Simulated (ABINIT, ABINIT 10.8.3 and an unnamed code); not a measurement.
# K2H4Pt (I4/mmm): one GW calculation in two programs

At matched settings, how closely do two programs agree for K2H4Pt (I4/mmm)?

Program: ABINIT 10.8.3 and the unnamed code. Level of theory: PBEsol and many-body steps on it, plane waves. Results are calculated unless marked as measured.

## 1. The structure

It takes space group I4/mmm (No. 139, tetragonal). The conventional cell has a = 5.749 Å, b = 5.749 Å, c = 7.722 Å, α = 90.00°, β = 90.00°, γ = 90.00°. Nearest to K lie 8 H at 2.83 Å. Nearest to H lie 1 Pt at 1.65 Å and 2 H at 2.33 Å and 4 K at 2.83 Å. Pt has 4 H at 1.65 Å nearest. Farther neighbours are not listed.

The cell and positions are those that the Materials Project relaxed with its own functionals (PBE, PBE+U or r2SCAN), kept fixed. Spin-orbit coupling is left out unless a step names it.

## 2. Empty states on the mesh, 2×2×2 mesh, 249 bands

This step: ABINIT 10.8.3; DFT, PBEsol, plane waves, norm-conserving pseudopotentials.

The sums over transitions need many empty states on a uniform mesh; this step solves for them.

The input, run.abi:

```
acell 3*1.0 Angstrom
rprim 
  -2.874560180000 2.874560180000 3.861188830000
  2.874560180000 -2.874560180000 3.861188830000
  2.874560180000 2.874560180000 -3.861188830000
ntypat 3
znucl 19 1 78
natom 7
typat 1 1 2 2 2 2 3
xred 
  0.250000000000 0.750000000000 0.500000000000
  0.750000000000 0.250000000000 0.500000000000
  0.202788050000 0.797211950000 0.000000000000
  0.202788050000 0.202788050000 0.405576100000
  0.797211950000 0.202788050000 0.000000000000
  0.797211950000 0.797211950000 0.594423900000
  0.000000000000 0.000000000000 0.000000000000
pp_dirpath "pseudos"
pseudos "K.upf, H.upf, Pt.upf"
ecut 38
ngkpt 2 2 2
nshiftk 1
shiftk 0 0 0
kptopt 1
chksymbreak 0
iscf -2
irdden 1
istwfk *1
nband 249
nbdbuf 22
tolwfr 1e-09
nstep 60
prtvol 0
indata_prefix "in"
outdata_prefix "out"
tmpdata_prefix "tmp"
```

Launch:

```
OMP_NUM_THREADS=1 mpirun -n 4 abinit run.abi > log
```

Numbers of over 12 decimals in the logs are rounded to 6 here.

Output:

```text
.Version 10.8.3 of ABINIT. v10.8.2 released Aug 2026.

 Symmetries : space group I4/m m m (#139); Bravais tI (body-center tetrag.)
[... echo of the input left out ...]
== DATASET  1 ==================================================================
-   mpi_nproc: 4, omp_nthreads: 1 (-1 if OMP is not activated)

--- !DatasetInfo
iteration_state: {dtset: 1, }
dimensions: {natom: 7, nkpt: 4, mband: 249, nsppol: 1, nspinor: 1, nspden: 1, mpw: 9692, }
cutoff_energies: {ecut:  38.0, pawecutdg:  -1.0, }
[...]
2.88962    2.88962    2.91826    2.92319    2.92362    2.92362    2.93617    2.93617
   2.94049    2.94049    2.94241    2.97721    2.97764    2.98260    2.98525    2.99793
   3.01494
 prteigrs : prtvol=0 or 1, do not print more k-points.

== END DATASET(S) ==============================================================
================================================================================

 -outvars: echo values of variables after computation  --------
            nband         249
             nkpt           4
          spgroup         139
 [... the other variables as echoed above ...]

 Calculation completed.
```

The job ended after 2.7 min (4 MPI ranks of Intel Xeon Platinum 8488C (Sapphire Rapids), shared host; peak memory 0.54 GiB; 11 min of CPU time).

Numbers from this step:

```
gap                                                           : 2.606 eV
k of the valence top                                          : 0.5, 0.5, 0
k of the conduction bottom                                    : 0.5, 0.5, 0.5
least direct gap                                              : 2.625 eV
k points computed                                             : 4
lowest point of the top converged band, above the valence top : 73.9856 eV
```

On this mesh the gap is 2.606 eV.

The density comes from a self-consistent run that is not shown.

## 3. Screening, 2×2×2 mesh, 104 bands, screening to 114.3 eV

The RPA dielectric matrix is built and inverted for each q.

This step: RPA screening on PBEsol, plane waves, norm-conserving pseudopotentials.

run.abi: that of step 2 with these lines changed.

```diff
@@ -25,10 +25,11 @@
 chksymbreak 0
-iscf -2
-irdden 1
 istwfk *1
-nband 249
-nbdbuf 22
-tolwfr 1e-09
-nstep 60
-prtvol 0
+occopt 1
+irdwfk 1
+optdriver 3
+nband 104
+ecuteps 4.2
+inclvkb 2
+awtr 1
+symchi 1
 indata_prefix "in"
```

Output:

```text
.Version 10.8.3 of ABINIT. v10.8.2 released Aug 2026.

 Symmetries : space group I4/m m m (#139); Bravais tI (body-center tetrag.)
[... echo of the input left out ...]
== DATASET  1 ==================================================================
-   mpi_nproc: 4, omp_nthreads: 1 (-1 if OMP is not activated)

--- !DatasetInfo
iteration_state: {dtset: 1, }
dimensions: {natom: 7, nkpt: 4, mband: 104, nsppol: 1, nspinor: 1, nspden: 1, mpw: 9692, }
cutoff_energies: {ecut:  38.0, pawecutdg:  -1.0, }
electrons: {nelect:   4.00000000E+01, charge:   0.00000000E+00, occopt:   1.00000000E+00, tsmear:   1.00000000E-02, }

 SCREENING: Calculation of the susceptibility and dielectric matrices

 Based on a program developped by R.W. Godby, V. Olevano, G. Onida, and L. Reining.
 Incorporated in ABINIT by V. Olevano, G.-M. Rignanese, and M. Torrent.
.Using double precision arithmetic ; gwpc =  8

[... cell and pseudopotentials left out ...]
--------------------------------------------------------------------------------

 ==== K-mesh for the wavefunctions ====
 Number of points in the irreducible wedge :     4
[... list of points left out ...]
 Together with 16 symmetry operations and time-reversal symmetry
 yields     8 points in the full Brillouin Zone.

 ==== Q-mesh for the screening function ====
 Number of points in the irreducible wedge :     4
[... list of points left out ...]
 Together with 16 symmetry operations and time-reversal symmetry
 yields     8 points in the full Brillouin Zone.

 setmesh: FFT mesh size selected  =    45x   45x   45
          total number of points  =        91125

 vcoul_init : cutoff-mode = AUXILIARY_FUNCTION
 q-points for optical limit:   1
     1)      0.000010    0.000020    0.000030

- screening: taking advantage of time-reversal symmetry
- Maximum band index for partially occupied states nbvw = 20
- Remaining bands to be divided among processors   nbcw = 84
- Number of bands treated by each node ~21

 Number of electrons calculated from density =   40.0000; Expected =   40.0000
 average of density, n =  0.046445
 r_s =    1.7258
 omega_plasma =   20.7886 [eV]

 calculating chi0 at frequencies [eV] :
  1    0.000000E+00    0.000000E+00
  2    0.000000E+00    2.078861E+01

--------------------------------------------------------------------------------
  q-point number  1        q = ( 0.000000, 0.000000, 0.000000) [r.l.u.]
--------------------------------------------------------------------------------
[... chi0 elements left out ...]
 For q-point:  0.000010 0.000020 0.000030
  dielectric constant =   2.8154
  dielectric constant without local fields =   3.6549

  Average fulfillment of the sum rule on Im[epsilon] for q-point    1 :     54.76  [%]
[... wings left out ...]
  q-point number  2        q = ( 0.500000, 0.000000, 0.000000) [r.l.u.]
--------------------------------------------------------------------------------
[... chi0 elements left out ...]
  Average fulfillment of the sum rule on Im[epsilon] for q-point    2 :     61.96  [%]

 [... 2 further q-points ...]
```

Elapsed: 29 s, on 4 MPI ranks; peak memory 1.8 GiB.

Numbers from this step:

- ε∞ with local fields, on this mesh, along the program's q direction: 2.815
- the same without local fields: 3.655
- plasma frequency: 20.79 eV
- plane waves in the screening matrix: 339

Local fields lower ε∞ by 23 %. On a Γ-centred mesh this coarse the value itself is usually too large, while a short band sum pulls it down.

## 4. ABINIT, norm-conserving, Godby-Needs plasmon pole

The self-energy is evaluated for the states that the input lists, and the levels follow from it, in one-shot runs by the linearised quasiparticle equation.

This step: G0W0 on PBEsol, plane waves, norm-conserving pseudopotentials.

run.abi: that of step 3 with these lines changed.

```diff
@@ -28,8 +28,19 @@
 irdwfk 1
-optdriver 3
+optdriver 4
 nband 104
+gwcalctyp 0
+ecutsigx 38
+symsigma 1
+nkptgw 3
+kptgw 
+  0.5000000000 0.5000000000 0.0000000000
+  0.5000000000 0.5000000000 0.5000000000
+  0.0000000000 0.0000000000 0.0000000000
+bdgw 
+  19 22
+  18 22
+  18 22
 ecuteps 4.2
-inclvkb 2
-awtr 1
-symchi 1
+irdscr 1
+ppmodel 1
 indata_prefix "in"
```

Output:

```text
.Version 10.8.3 of ABINIT. v10.8.2 released Aug 2026.

 Symmetries : space group I4/m m m (#139); Bravais tI (body-center tetrag.)
[... echo of the input left out ...]
== DATASET  1 ==================================================================
-   mpi_nproc: 4, omp_nthreads: 1 (-1 if OMP is not activated)

--- !DatasetInfo
iteration_state: {dtset: 1, }
dimensions: {natom: 7, nkpt: 4, mband: 104, nsppol: 1, nspinor: 1, nspden: 1, mpw: 9692, }
cutoff_energies: {ecut:  38.0, pawecutdg:  -1.0, }
electrons: {nelect:   4.00000000E+01, charge:   0.00000000E+00, occopt:   1.00000000E+00, tsmear:   1.00000000E-02, }

 SIGMA: Calculation of the GW corrections

 Based on a program developped by R.W. Godby, V. Olevano, G. Onida, and L. Reining.
 Incorporated in ABINIT by V. Olevano, G.-M. Rignanese, and M. Torrent.
.Using double precision arithmetic ; gwpc =  8

[... cell and pseudopotentials left out ...]
--------------------------------------------------------------------------------

 ==== K-mesh for the wavefunctions ====
 Number of points in the irreducible wedge :     4
[... list of points left out ...]
 Together with 16 symmetry operations and time-reversal symmetry
 yields     8 points in the full Brillouin Zone.

 ==== Q-mesh for screening function ====
 Number of points in the irreducible wedge :     4
[... list of points left out ...]
 Together with 16 symmetry operations and time-reversal symmetry
 yields     8 points in the full Brillouin Zone.

 vcoul_init : cutoff-mode = AUXILIARY_FUNCTION
 q-points for optical limit:   1
     1)      0.000010    0.000020    0.000030
 setmesh: FFT mesh size selected  =    72x   72x   72
          total number of points  =       373248

 Number of electrons calculated from density =   40.0000; Expected =   40.0000
 average of density, n =  0.046445
 r_s =    1.7258
 omega_plasma =   20.7886 [eV]

 === KS Band Gaps ===
  >>>> For spin  1
   Minimum direct gap =   2.6251 [eV], located at k-point      :   0.5000  0.5000  0.5000
   Fundamental gap    =   2.6060 [eV], Top of valence bands at :   0.5000  0.5000  0.0000
                                       Bottom of conduction at :   0.5000  0.5000  0.5000
 SIGMA fundamental parameters:
 PLASMON POLE MODEL  1
 number of plane-waves for SigmaX                 9657
 number of plane-waves for SigmaC and W            339
 number of plane-waves for wavefunctions          9657
 number of bands                                   104
 number of independent spin polarizations            1
 number of spinorial components                      1
 number of k-points in IBZ                           4
 number of q-points in IBZ                           4
 number of symmetry operations                      16
 number of k-points in BZ                            8
 number of q-points in BZ                            8
 number of frequencies for dSigma/dE                 9
 frequency step for dSigma/dE [eV]                0.25
 number of omega for Sigma on real axis              0
 max omega for Sigma on real axis  [eV]           0.00
 zcut for avoiding poles [eV]                     0.10

 EPSILON^-1 parameters (SCR file):
 dimension of the eps^-1 matrix on file            339
 dimension of the eps^-1 matrix used               339
 number of plane-waves for wavefunctions          9657
 number of bands                                   104
 number of q-points in IBZ                           4
 number of frequencies                               2
 number of real frequencies                          1
 number of imag frequencies                          1

 matrix elements of self-energy operator (all in [eV])

 Perturbative Calculation

--- !SelfEnergy_ee
iteration_state: {dtset: 1, }
kpoint     : [   0.500,    0.500,    0.000, ]
spin       : 1
KS_gap     :    3.641
QP_gap     :    5.441
Delta_QP_KS:    1.800
data: !SigmaeeData |
     Band     E0 <VxcDFT>   SigX SigC(E0)      Z dSigC/dE  Sig(E)    E-E0       E
       19   0.814 -19.621 -23.952   3.892   0.787  -0.271 -19.966  -0.345   0.470
       20   1.111 -17.314 -20.766   2.818   0.798  -0.253 -17.820  -0.506   0.605
       21   4.752 -10.342  -6.670  -2.153   0.852  -0.174  -9.048   1.294   6.046
       22   5.795  -8.415  -4.471  -2.504   0.855  -0.170  -7.184   1.230   7.026

--- !SelfEnergy_ee
iteration_state: {dtset: 1, }
kpoint     : [   0.500,    0.500,    0.500, ]
spin       : 1
KS_gap     :    2.625
QP_gap     :    4.185
Delta_QP_KS:    1.559
data: !SigmaeeData |
     Band     E0 <VxcDFT>   SigX SigC(E0)      Z dSigC/dE  Sig(E)    E-E0       E
       18   0.819 -19.638 -23.972   3.898   0.787  -0.271 -19.981  -0.343   0.476
       19   0.819 -19.638 -23.972   3.898   0.787  -0.271 -19.981  -0.343   0.476
[...]
--- !SelfEnergy_ee
iteration_state: {dtset: 1, }
kpoint     : [   0.000,    0.000,    0.000, ]
spin       : 1
KS_gap     :    4.989
QP_gap     :    6.983
Delta_QP_KS:    1.994
data: !SigmaeeData |
     Band     E0 <VxcDFT>   SigX SigC(E0)      Z dSigC/dE  Sig(E)    E-E0       E
[...]
20   0.797 -17.067 -20.605   2.892   0.792  -0.263 -17.579  -0.512   0.285
       21   5.785  -8.441  -4.168  -2.530   0.851  -0.176  -6.958   1.482   7.268
       22   6.309  -7.737  -3.708  -2.757   0.861  -0.161  -6.642   1.095   7.404

== END DATASET(S) ==============================================================
================================================================================

 -outvars: echo values of variables after computation  --------
           etotal      0.0000000000E+00
            nband         104
             nkpt           4
          spgroup         139
 [... the other variables as echoed above ...]

 Calculation completed.
```

Elapsed: 15 s, on 4 MPI ranks; peak memory 1.7 GiB.

This step gave:

```
G0W0 gap on the points computed              : 4.164 eV
starting gap on the mesh                     : 2.606 eV
k of the valence top                         : 0.5, 0.5, 0
k of the conduction bottom                   : 0.5, 0.5, 0.5
Z at the valence top                         : 0.798
Z at the conduction bottom                   : 0.858
least direct G0W0 gap on the computed points : 4.185 eV
```

The gap on the mesh goes from 2.61 eV to 4.16 eV, a correction of +1.56 eV.

## 5. Screening, 2×2×2 mesh, 104 bands, screening to 114.3 eV

This step: RPA screening on PBEsol, plane waves, norm-conserving pseudopotentials.

run.abi: that of step 4 with these lines changed.

```diff
@@ -28,19 +28,14 @@
 irdwfk 1
-optdriver 4
+optdriver 3
 nband 104
-gwcalctyp 0
-ecutsigx 38
-symsigma 1
-nkptgw 3
-kptgw 
-  0.5000000000 0.5000000000 0.0000000000
-  0.5000000000 0.5000000000 0.5000000000
-  0.0000000000 0.0000000000 0.0000000000
-bdgw 
-  19 22
-  18 22
-  18 22
 ecuteps 4.2
-irdscr 1
-ppmodel 1
+inclvkb 2
+awtr 1
+symchi 1
+gwcalctyp 2
+nfreqre 16
+freqremax 40 eV
+nfreqim 8
+spmeth 1
+nomegasf 120
 indata_prefix "in"
```

Output:

```text
.Version 10.8.3 of ABINIT. v10.8.2 released Aug 2026.

 Symmetries : space group I4/m m m (#139); Bravais tI (body-center tetrag.)
[... echo of the input left out ...]
== DATASET  1 ==================================================================
-   mpi_nproc: 4, omp_nthreads: 1 (-1 if OMP is not activated)

--- !DatasetInfo
iteration_state: {dtset: 1, }
dimensions: {natom: 7, nkpt: 4, mband: 104, nsppol: 1, nspinor: 1, nspden: 1, mpw: 9692, }
cutoff_energies: {ecut:  38.0, pawecutdg:  -1.0, }
electrons: {nelect:   4.00000000E+01, charge:   0.00000000E+00, occopt:   1.00000000E+00, tsmear:   1.00000000E-02, }

 SCREENING: Calculation of the susceptibility and dielectric matrices

 Based on a program developped by R.W. Godby, V. Olevano, G. Onida, and L. Reining.
 Incorporated in ABINIT by V. Olevano, G.-M. Rignanese, and M. Torrent.
.Using double precision arithmetic ; gwpc =  8

[... cell and pseudopotentials left out ...]
--------------------------------------------------------------------------------

 ==== K-mesh for the wavefunctions ====
 Number of points in the irreducible wedge :     4
[... list of points left out ...]
 Together with 16 symmetry operations and time-reversal symmetry
 yields     8 points in the full Brillouin Zone.

 ==== Q-mesh for the screening function ====
 Number of points in the irreducible wedge :     4
[... list of points left out ...]
 Together with 16 symmetry operations and time-reversal symmetry
 yields     8 points in the full Brillouin Zone.

 setmesh: FFT mesh size selected  =    45x   45x   45
          total number of points  =        91125

 vcoul_init : cutoff-mode = AUXILIARY_FUNCTION
 q-points for optical limit:   1
     1)      0.000010    0.000020    0.000030

- screening: taking advantage of time-reversal symmetry
- Maximum band index for partially occupied states nbvw = 20
- Remaining bands to be divided among processors   nbcw = 84
- Number of bands treated by each node ~21

 Number of electrons calculated from density =   40.0000; Expected =   40.0000
 average of density, n =  0.046445
 r_s =    1.7258
 omega_plasma =   20.7886 [eV]

 calculating chi0 at frequencies [eV] :
  1    0.000000E+00    0.000000E+00
  2    2.666667E+00    0.000000E+00
  3    5.333333E+00    0.000000E+00
[...]
23    0.000000E+00    5.294496E+01
 24    0.000000E+00    7.454708E+01

--------------------------------------------------------------------------------
  q-point number  1        q = ( 0.000000, 0.000000, 0.000000) [r.l.u.]
--------------------------------------------------------------------------------
[... chi0 elements left out ...]
  [... further frequencies ...]

 No. of calculated frequencies >  15, stop printing
 For q-point:  0.000010 0.000020 0.000030
  dielectric constant =   2.8362
  dielectric constant without local fields =   3.6921

  Average fulfillment of the sum rule on Im[epsilon] for q-point    1 :     54.77  [%]
[... wings left out ...]
  q-point number  2        q = ( 0.500000, 0.000000, 0.000000) [r.l.u.]
--------------------------------------------------------------------------------
[... chi0 elements left out ...]
  [... further frequencies ...]

 No. of calculated frequencies >  15, stop printing
  Average fulfillment of the sum rule on Im[epsilon] for q-point    2 :     61.97  [%]

 [... 2 further q-points ...]
```

Run time: 36 s. Hardware: 4 MPI ranks; peak memory 2.7 GiB.

This step gave:

```yaml
eps_infinity_with_local_fields_on_this_mesh_along_the_program_s_q_direction: 2.836
the_same_without_local_fields: 3.692
plasma_frequency: 20.79 eV
plane_waves_in_the_screening_matrix: 339
```

(Continued in part 2 of 3.)

[Paths, hosts, dates, memory and timing lines, banners, echoed tables and standing remarks are left out of the program output.]

[Logs are printed without paths, hosts, clocks, repeated set-up lines and the standing remarks that a program may print on its own settings, such as how far it seeks lower states.]

[Runs of the session that timed out or met a known fault of the program may be left out.]

[Hosts, paths, dates, database ids (printed as entryN), source tags and the programs' standing remarks are cut or masked in the printed files.]

[G0W0 gaps are taken among the corrected bands and points alone; a level outside them can change the order at an edge.]

[Where the unnamed code stands beside ABINIT at settings called matched, ABINIT's density can come from a denser mesh and the files from another edition; pairs whose starting gaps differed by over 0.03 eV were left out, so agreement reads better than it is.]
